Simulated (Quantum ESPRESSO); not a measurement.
# Band extrema and thermoelectric coefficients of KI, part 4 of 5

Aim: where do the bands of KI have their extrema, how heavy are electrons and holes, and what Seebeck coefficient follows?

Quantum ESPRESSO 7.5; DFT LDA, scalar-relativistic, plane waves, PseudoDojo norm-conserving pseudopotentials.

So far, gap on the ground-state mesh (eV): step 2 (a first look on a coarse mesh) 2.98; step 3 (relaxing the structure) 3.32. The relaxed cell has a = 4.121 Å (conventional setting).

## (6) Bands along a path

Eigenvalues along a path through the zone show the dispersion between the points of the mesh.

A path through the symmetry points, for the eye.

Contents of bands.in:

```
&control
  verbosity = 'high'
   calculation = 'bands'
   prefix = 'x'
   outdir = './tmp'
   pseudo_dir = './pseudo'
/
&system
  nbnd = 16
   ibrav = 0
   nat = 2
   ntyp = 2
   ecutwfc = 72.0
   occupations = 'fixed'
/
&electrons
  diago_full_acc = .true.
  diago_thr_init = 1.0d-9
   conv_thr = 1.0d-12
   mixing_beta = 0.7
   electron_maxstep = 100
/
ATOMIC_SPECIES
 K      39.0983  K.upf
 I     126.9045  I.upf
CELL_PARAMETERS angstrom
     4.120998031    0.000000000    0.000000000
     0.000000000    4.120998031    0.000000000
     0.000000000    0.000000000    4.120998031
ATOMIC_POSITIONS crystal
 K      0.000000000   0.000000000   0.000000000
 I      0.500000000   0.500000000   0.500000000
K_POINTS crystal
 50
   0.000000000  0.000000000  0.000000000 1
   0.000000000  0.062500000  0.000000000 1
   0.000000000  0.125000000  0.000000000 1
   0.000000000  0.187500000  0.000000000 1
   0.000000000  0.250000000  0.000000000 1
   0.000000000  0.312500000  0.000000000 1
   0.000000000  0.375000000  0.000000000 1
   0.000000000  0.437500000  0.000000000 1
      [... 42 more points cut here ...]
```

On the command line:

```sh
$ OMP_NUM_THREADS=1 mpirun -n 4 pw.x -nk 4 -in bands.in > bands.out
```

Output:

```text
[banner, memory and clock lines left out]
Program PWSCF v.7.5

     Atomic positions and unit cell read from directory:
     ./tmp/x.save/

     Message from routine setup:
     using ibrav=0 with symmetry is DISCOURAGED, use correct ibrav instead

     G-vector sticks info

     bravais-lattice index     =            0
     lattice parameter (alat)  =       7.7876  a.u.
     unit-cell volume          =     472.2846 (a.u.)^3
     number of atoms/cell      =            2
     number of atomic types    =            2
     number of electrons       =        16.00
     number of Kohn-Sham states=           16
     kinetic-energy cutoff     =      72.0000  Ry
     charge density cutoff     =     288.0000  Ry
     Exchange-correlation= SLA  PW   NOGX NOGC
                           (   1   4   0   0   0   0   0)

     celldm(1)=   7.787558  celldm(2)=   0.000000  celldm(3)=   0.000000
     celldm(4)=   0.000000  celldm(5)=   0.000000  celldm(6)=   0.000000

     crystal axes: (cart. coord. in units of alat)
               a(1) = (   1.000000   0.000000   0.000000 )
               a(2) = (   0.000000   1.000000   0.000000 )
               a(3) = (   0.000000   0.000000   1.000000 )

     reciprocal axes: (cart. coord. in units 2 pi/alat)
               b(1) = (  1.000000  0.000000  0.000000 )
               b(2) = (  0.000000  1.000000  0.000000 )
               b(3) = (  0.000000  0.000000  1.000000 )

     PseudoPot. # 1 for K  read from file:
     ./pseudo/K.upf
     Pseudo is Norm-conserving + core correction, Zval =  9.0
     Using radial grid of 2170 points,  6 beta functions with:
                l(1) =   0
                l(2) =   0
                l(3) =   1
                l(4) =   1
                l(5) =   2
                l(6) =   2

     PseudoPot. # 2 for I  read from file:
     ./pseudo/I.upf
     Pseudo is Norm-conserving + core correction, Zval =  7.0
     Using radial grid of 1182 points,  6 beta functions with:
                l(1) =   0
                l(2) =   0
                l(3) =   1
                l(4) =   1
                l(5) =   2
                l(6) =   2

     atomic species   valence    mass     pseudopotential
     K                 9.00    39.09830     K ( 1.00)
     I                 7.00   126.90450     I ( 1.00)

     48 Sym. Ops., with inversion, found

   Cartesian axes

     site n.     atom                  positions (alat units)
         1        K      tau(   1) = (   0.0000000   0.0000000   0.0000000  )
         2        I      tau(   2) = (   0.5000000   0.5000000   0.5000000  )

   Crystallographic axes

     site n.     atom                  positions (cryst. coord.)
         1        K      tau(   1) = (  0.0000000  0.0000000  0.0000000  )
         2        I      tau(   2) = (  0.5000000  0.5000000  0.5000000  )

     number of k points=    50
                       cart. coord. in units 2pi/alat
        k(    1) = (   0.0000000   0.0000000   0.0000000), wk =   0.0400000
        k(    2) = (   0.0000000   0.0625000   0.0000000), wk =   0.0400000
        k(    3) = (   0.0000000   0.1250000   0.0000000), wk =   0.0400000
        k(    4) = (   0.0000000   0.1875000   0.0000000), wk =   0.0400000
        k(    5) = (   0.0000000   0.2500000   0.0000000), wk =   0.0400000
        k(    6) = (   0.0000000   0.3125000   0.0000000), wk =   0.0400000
        [...]

                       cryst. coord.
        k(    1) = (   0.0000000   0.0000000   0.0000000), wk =   0.0400000
        k(    2) = (   0.0000000   0.0625000   0.0000000), wk =   0.0400000
        k(    3) = (   0.0000000   0.1250000   0.0000000), wk =   0.0400000
        k(    4) = (   0.0000000   0.1875000   0.0000000), wk =   0.0400000
        k(    5) = (   0.0000000   0.2500000   0.0000000), wk =   0.0400000
        k(    6) = (   0.0000000   0.3125000   0.0000000), wk =   0.0400000
        [...]

     Dense  grid:    39007 G-vectors     FFT dimensions: (  45,  45,  45)

     Dynamical RAM for                 wfc:       1.19 MB

     Dynamical RAM for     wfc (w. buffer):       1.19 MB

     Dynamical RAM for           str. fact:       1.19 MB

     Dynamical RAM for           local pot:       0.00 MB

     Dynamical RAM for          nlocal pot:       2.68 MB

     Dynamical RAM for                qrad:       2.73 MB

     Dynamical RAM for          rho,v,vnew:       3.87 MB

     Dynamical RAM for           G-vectors:       2.53 MB

     Dynamical RAM for          h,s,v(r/c):       0.05 MB

     Dynamical RAM for          <psi|beta>:       0.01 MB

     Dynamical RAM for                 psi:       2.38 MB

     Dynamical RAM for                hpsi:       2.38 MB

     Dynamical RAM for      wfcinit/wfcrot:       2.38 MB

     The potential is recalculated from file :
     ./tmp/x.save/charge-density

     Starting wfcs are    9 randomized atomic wfcs +    7 random wfcs

     Band Structure Calculation
     Davidson diagonalization with overlap

     Computing kpt #:     1  of    13 on this pool

     Computing kpt #:     2  of    13 on this pool

     Computing kpt #:     3  of    13 on this pool

     Computing kpt #:     4  of    13 on this pool

     Computing kpt #:     5  of    13 on this pool

     Computing kpt #:     6  of    13 on this pool

     Computing kpt #:     7  of    13 on this pool

     Computing kpt #:     8  of    13 on this pool

     Computing kpt #:     9  of    13 on this pool

     Computing kpt #:    10  of    13 on this pool

     Computing kpt #:    11  of    13 on this pool

     Computing kpt #:    12  of    13 on this pool

     Computing kpt #:    13  of    13 on this pool

     ethr =  1.00E-09,  avg # of iterations = 49.3

     End of band structure calculation

          k = 0.0000 0.0000 0.0000 (  4945 PWs)   bands (ev):

   -25.2511  -8.9003  -8.9003  -8.9003  -7.8987   3.2881   3.2881   3.2881
     7.0461   8.0068   8.0068  12.0849  12.0849  12.0849  14.4230  14.4230

          k = 0.0000 0.0625 0.0000 (  4897 PWs)   bands (ev):

   -25.2507  -8.9181  -8.8995  -8.8995  -7.8748   3.1394   3.2901   3.2901
     7.1680   8.0374   8.1313  12.0682  12.0682  12.1022  14.2227  14.4765

          k = 0.0000 0.1250 0.0000 (  4885 PWs)   bands (ev):

   -25.2497  -8.9652  -8.8973  -8.8973  -7.8098   2.7697   3.2959   3.2959
     7.4439   8.1292   8.5101  12.0273  12.0273  12.1527  13.7335  14.6368

          k = 0.0000 0.1875 0.0000 (  4877 PWs)   bands (ev):

   -25.2482  -9.0286  -8.8940  -8.8940  -7.7187   2.3108   3.3045   3.3045
     7.7671   8.2811   9.0920  11.9852  11.9852  12.2322  13.1206  14.8828

     [... levels at further points cut ...]
          k = 0.5000 0.5000 0.0000 (  4844 PWs)   bands (ev):

   -25.2333  -9.0402  -9.0402  -8.8651  -7.4239   1.6542   1.6542   3.7277
     7.2549   9.2460  10.3064  10.3064  13.1213  13.1213  13.2953  13.6519

     XML data file, pseudopotentials, collected wavefunctions
```

Wall time 17 s (4 MPI ranks of Arm Neoverse V1, shared host); peak memory 0.08 GiB; 66 s of CPU time.

Electronic bands along the path, in eV, zero at the Fermi or highest occupied level of the dense run; v1 is the highest filled band, c1 the lowest empty one:

```csv
point,v3,v2,v1,c1,c2,c3,c4
Γ,-0.44,-0.44,-0.44,3.32,4.28,4.28,8.36
halfway,-1.87,-0.41,-0.41,4.39,4.76,6.03,8.24
X,-2.83,-0.39,-0.39,5.55,5.81,6.86,7.38
halfway,-2.48,-1.35,-0.21,4.70,5.69,7.19,7.30
M,-2.07,-2.07,0.00,3.53,5.52,6.58,6.58
halfway,-1.81,-1.44,-0.31,5.04,5.21,6.59,7.31
Γ,-0.44,-0.44,-0.44,3.32,4.28,4.28,8.36
halfway,-1.58,-1.41,-1.41,5.92,5.94,5.94,6.96
R,-2.09,-2.09,-2.09,5.49,5.49,5.49,9.08
halfway,-2.29,-1.38,-1.20,5.01,5.50,6.42,7.52
X,-2.83,-0.39,-0.39,5.55,5.81,6.86,7.38
jump to R,-2.09,-2.09,-2.09,5.49,5.49,5.49,9.08
halfway,-2.08,-2.08,-1.22,4.32,5.94,5.94,7.52
M,-2.07,-2.07,0.00,3.53,5.52,6.58,6.58
```

The electronic bands as a text plot (rows in eV, shown from -2.8 to 7.8 only):

```
    7.6 |     + +  ++      +  +       +++++         ++++ +   +
    7.2 |     ++ ++++     ++++          ++              +
    6.7 |    +  +    ++++++ ++                           +    + +
    6.3 |                                         ++++++      ++
    5.8 |   +  ++++++         +       +++++++    +    ++++ +++  +
    5.4 |  +  +++  + ++++++++++       ++  +  +++++++++   ++
    4.9 | + +++            +++ +     +     ++    ++++      +
    4.5 |++++       +         + ++++++                      ++
    4.0 |  +         +    +    +                              +
    3.6 |++           ++++      ++ ++                          ++
    3.2 |                         +
    2.7 |
    2.3 |
    1.8 |
    1.4 |
    0.9 |
    0.5 |
    0.1 |            ******                                     *
   -0.4 |************      **********                   **     *
   -0.8 | *       **           *** ***               ***      *
   -1.3 |  *        *       ***      *****          *        *
   -1.7 |   *        *    ****          *****    ***       **
   -2.2 |    *       *******                 ********     *******
   -2.6 |     *******                                *****
         Γ      X      M          Γ            R        X|R     M
```

On this path the gap is indirect, 3.32 eV, with the valence top at M and the conduction bottom at Γ. The least direct gap is 3.53 eV.

## (7) Curvature at the band edges

Central differences along 13 directions give the curvature at each extremum. Two step lengths are used, which the caption names.

Edit bands.in of step 6 so:

```diff
@@ -33,11 +33,11 @@
 K_POINTS crystal
- 50
+ 159
    0.000000000  0.000000000  0.000000000 1
-   0.000000000  0.062500000  0.000000000 1
-   0.000000000  0.125000000  0.000000000 1
-   0.000000000  0.187500000  0.000000000 1
-   0.000000000  0.250000000  0.000000000 1
-   0.000000000  0.312500000  0.000000000 1
-   0.000000000  0.375000000  0.000000000 1
-   0.000000000  0.437500000  0.000000000 1
-      [... 42 more points cut here ...]
+   0.005247018  0.000000000  0.000000000 1
+   0.000000000  0.005247018  0.000000000 1
+   0.000000000  0.000000000  0.005247018 1
+   0.003710202  0.003710202  0.000000000 1
+   0.003710202 -0.003710202  0.000000000 1
+   0.003710202  0.000000000  0.003710202 1
+   0.003710202  0.000000000 -0.003710202 1
+      [... 151 more points cut here ...]
```

Output:

```text
[banner, memory and clock lines left out]
Program PWSCF v.7.5

     Atomic positions and unit cell read from directory:
     ./tmp/x.save/

     Message from routine setup:
     using ibrav=0 with symmetry is DISCOURAGED, use correct ibrav instead

     G-vector sticks info

     bravais-lattice index     =            0
     lattice parameter (alat)  =       7.7876  a.u.
     unit-cell volume          =     472.2846 (a.u.)^3
     number of atoms/cell      =            2
     number of atomic types    =            2
     number of electrons       =        16.00
     number of Kohn-Sham states=           16
     kinetic-energy cutoff     =      72.0000  Ry
     charge density cutoff     =     288.0000  Ry
     Exchange-correlation= SLA  PW   NOGX NOGC
                           (   1   4   0   0   0   0   0)

     celldm(1)=   7.787558  celldm(2)=   0.000000  celldm(3)=   0.000000
     celldm(4)=   0.000000  celldm(5)=   0.000000  celldm(6)=   0.000000

     crystal axes: (cart. coord. in units of alat)
               a(1) = (   1.000000   0.000000   0.000000 )
               a(2) = (   0.000000   1.000000   0.000000 )
               a(3) = (   0.000000   0.000000   1.000000 )

     reciprocal axes: (cart. coord. in units 2 pi/alat)
               b(1) = (  1.000000  0.000000  0.000000 )
               b(2) = (  0.000000  1.000000  0.000000 )
               b(3) = (  0.000000  0.000000  1.000000 )

     PseudoPot. # 1 for K  read from file:
     ./pseudo/K.upf
     Pseudo is Norm-conserving + core correction, Zval =  9.0
     Using radial grid of 2170 points,  6 beta functions with:
                l(1) =   0
                l(2) =   0
                l(3) =   1
                l(4) =   1
                l(5) =   2
                l(6) =   2

     PseudoPot. # 2 for I  read from file:
     ./pseudo/I.upf
     Pseudo is Norm-conserving + core correction, Zval =  7.0
     Using radial grid of 1182 points,  6 beta functions with:
                l(1) =   0
                l(2) =   0
                l(3) =   1
                l(4) =   1
                l(5) =   2
                l(6) =   2

     atomic species   valence    mass     pseudopotential
     K                 9.00    39.09830     K ( 1.00)
     I                 7.00   126.90450     I ( 1.00)

     48 Sym. Ops., with inversion, found

   Cartesian axes

     site n.     atom                  positions (alat units)
         1        K      tau(   1) = (   0.0000000   0.0000000   0.0000000  )
         2        I      tau(   2) = (   0.5000000   0.5000000   0.5000000  )

   Crystallographic axes

     site n.     atom                  positions (cryst. coord.)
         1        K      tau(   1) = (  0.0000000  0.0000000  0.0000000  )
         2        I      tau(   2) = (  0.5000000  0.5000000  0.5000000  )

     number of k points=   159
                       cart. coord. in units 2pi/alat
        k(    1) = (   0.0000000   0.0000000   0.0000000), wk =   0.0125786
        k(    2) = (   0.0052470   0.0000000   0.0000000), wk =   0.0125786
        k(    3) = (   0.0000000   0.0052470   0.0000000), wk =   0.0125786
        k(    4) = (   0.0000000   0.0000000   0.0052470), wk =   0.0125786
        k(    5) = (   0.0037102   0.0037102   0.0000000), wk =   0.0125786
        k(    6) = (   0.0037102  -0.0037102   0.0000000), wk =   0.0125786
        [...]

                       cryst. coord.
        k(    1) = (   0.0000000   0.0000000   0.0000000), wk =   0.0125786
        k(    2) = (   0.0052470   0.0000000   0.0000000), wk =   0.0125786
        k(    3) = (   0.0000000   0.0052470   0.0000000), wk =   0.0125786
        k(    4) = (   0.0000000   0.0000000   0.0052470), wk =   0.0125786
        k(    5) = (   0.0037102   0.0037102   0.0000000), wk =   0.0125786
        k(    6) = (   0.0037102  -0.0037102   0.0000000), wk =   0.0125786
        [...]

     Dense  grid:    39007 G-vectors     FFT dimensions: (  45,  45,  45)

     Dynamical RAM for                 wfc:       1.19 MB

     Dynamical RAM for     wfc (w. buffer):       1.19 MB

     Dynamical RAM for           str. fact:       1.19 MB

     Dynamical RAM for           local pot:       0.00 MB

     Dynamical RAM for          nlocal pot:       2.68 MB

     Dynamical RAM for                qrad:       2.73 MB

     Dynamical RAM for          rho,v,vnew:       3.87 MB

     Dynamical RAM for           G-vectors:       2.53 MB

     Dynamical RAM for          h,s,v(r/c):       0.05 MB

     Dynamical RAM for          <psi|beta>:       0.01 MB

     Dynamical RAM for                 psi:       2.38 MB

     Dynamical RAM for                hpsi:       2.38 MB

     Dynamical RAM for      wfcinit/wfcrot:       2.38 MB

     The potential is recalculated from file :
     ./tmp/x.save/charge-density

     Starting wfcs are    9 randomized atomic wfcs +    7 random wfcs

     Band Structure Calculation
     Davidson diagonalization with overlap

     Computing kpt #:     1  of    40 on this pool

     Computing kpt #:     2  of    40 on this pool

     Computing kpt #:     3  of    40 on this pool

     Computing kpt #:     4  of    40 on this pool

     Computing kpt #:     5  of    40 on this pool

     Computing kpt #:     6  of    40 on this pool

     Computing kpt #:     7  of    40 on this pool

     Computing kpt #:     8  of    40 on this pool

     Computing kpt #:     9  of    40 on this pool

     Computing kpt #:    10  of    40 on this pool

     Computing kpt #:    11  of    40 on this pool

     Computing kpt #:    12  of    40 on this pool

     Computing kpt #:    13  of    40 on this pool

     Computing kpt #:    14  of    40 on this pool

     Computing kpt #:    15  of    40 on this pool

     Computing kpt #:    16  of    40 on this pool

[...]
Computing kpt #:    33  of    40 on this pool

     Computing kpt #:    34  of    40 on this pool

     Computing kpt #:    35  of    40 on this pool

     Computing kpt #:    36  of    40 on this pool

     Computing kpt #:    37  of    40 on this pool

     Computing kpt #:    38  of    40 on this pool

     Computing kpt #:    39  of    40 on this pool

     Computing kpt #:    40  of    40 on this pool

     ethr =  1.00E-09,  avg # of iterations = 41.4

     End of band structure calculation

          k = 0.0000 0.0000 0.0000 (  4945 PWs)   bands (ev):

   -25.2511  -8.9003  -8.9003  -8.9003  -7.8987   3.2881   3.2881   3.2881
     7.0461   8.0068   8.0068  12.0849  12.0849  12.0849  14.4230  14.4230

          k = 0.0052 0.0000 0.0000 (  4945 PWs)   bands (ev):

   -25.2511  -8.9004  -8.9003  -8.9003  -7.8985   3.2870   3.2881   3.2881
     7.0471   8.0070   8.0076  12.0848  12.0848  12.0850  14.4215  14.4234

          k = 0.0000 0.0052 0.0000 (  4945 PWs)   bands (ev):

   -25.2511  -8.9004  -8.9003  -8.9003  -7.8985   3.2870   3.2881   3.2881
     7.0471   8.0070   8.0076  12.0848  12.0848  12.0850  14.4215  14.4234

          k = 0.0000 0.0000 0.0052 (  4945 PWs)   bands (ev):

   -25.2511  -8.9004  -8.9003  -8.9003  -7.8985   3.2870   3.2881   3.2881
     7.0471   8.0070   8.0076  12.0848  12.0848  12.0850  14.4215  14.4234

     [... levels at further points cut ...]
          k = 0.0303-0.5303-0.5303 (  4844 PWs)   bands (ev):

   -25.2334  -9.0422  -9.0386  -8.8667  -7.4207   1.6514   1.6639   3.6917
     7.3073   9.2945  10.3031  10.3279  12.8740  12.9704  13.5165  13.8019

     XML data file, pseudopotentials, collected wavefunctions
```

The job ended after 43 s (4 MPI ranks; peak memory 0.08 GiB; 2.9 min of CPU time).

This step gave:

```
gap                             : 3.318 eV
least direct gap at the extrema : 3.527 eV
```

Principal masses from central differences at 0.008 and 0.03 1/Å; none where several bands meet, where no mass tensor could be fitted or where the gap at the point is too small for a parabola; 0.04 and 0.08 1/Å away from Γ, extrapolated to zero step, since the plane-wave count jumps with k. Band extrema:

```csv
band,point,k1,k2,k3,valleys in the zone,degeneracy,E - E_VBM (eV),direct gap there (eV),m1 (m_e),m2 (m_e),m3 (m_e),DOS mass of one valley (m_e),conductivity mass (m_e),non-parabolicity (1/eV)
conduction,Γ,0,0,0,1,1,3.318,3.758,0.261,0.261,0.261,0.261,0.261,-
conduction,M,0,0.5,0.5,3,1,3.527,3.527,0.404,0.404,0.646,0.472,0.461,-
valence,M,0,0.5,0.5,3,1,0,3.527,0.285,2.04,2.04,1.06,0.668,-
```

Cartesian directions of the cell. Directional masses, by row:

```csv
band,point,branch from the edge,offset from the edge (eV),m along 100 (m_e),m along 010 (m_e),m along 001 (m_e),m along 110 (m_e),m along 101 (m_e),m along 011 (m_e),m along 111 (m_e)
conduction,Γ,1,0,0.261,0.261,0.261,0.261,0.261,0.261,0.261
conduction,M,1,0,0.646,0.404,0.404,0.497,0.497,0.404,0.461
valence,M,1,0,0.285,2.04,2.04,0.5,0.5,2.04,0.668
```

The band alignment (eV, zero at the valence-band maximum):

```csv
,energy (eV)
conduction Γ,3.32
conduction M,3.53
valence M,0.00
```

The refined gap is 3.318 eV, within a few meV of the value on the ground-state mesh. Spin–orbit coupling is left out, and with these heavy atoms it can move the edges and change the masses.

[end of part 4 of 5]

[Launcher and loader lines and one remark on files are left out of these logs.]

[Logs are printed without paths, hosts, clocks, repeated set-up lines and the standing remarks that a program may print on its own settings, such as how far it seeks lower states.]

[Hosts, paths, dates, database ids (printed as entryN), source tags and the programs' standing remarks are cut or masked in the printed files.]
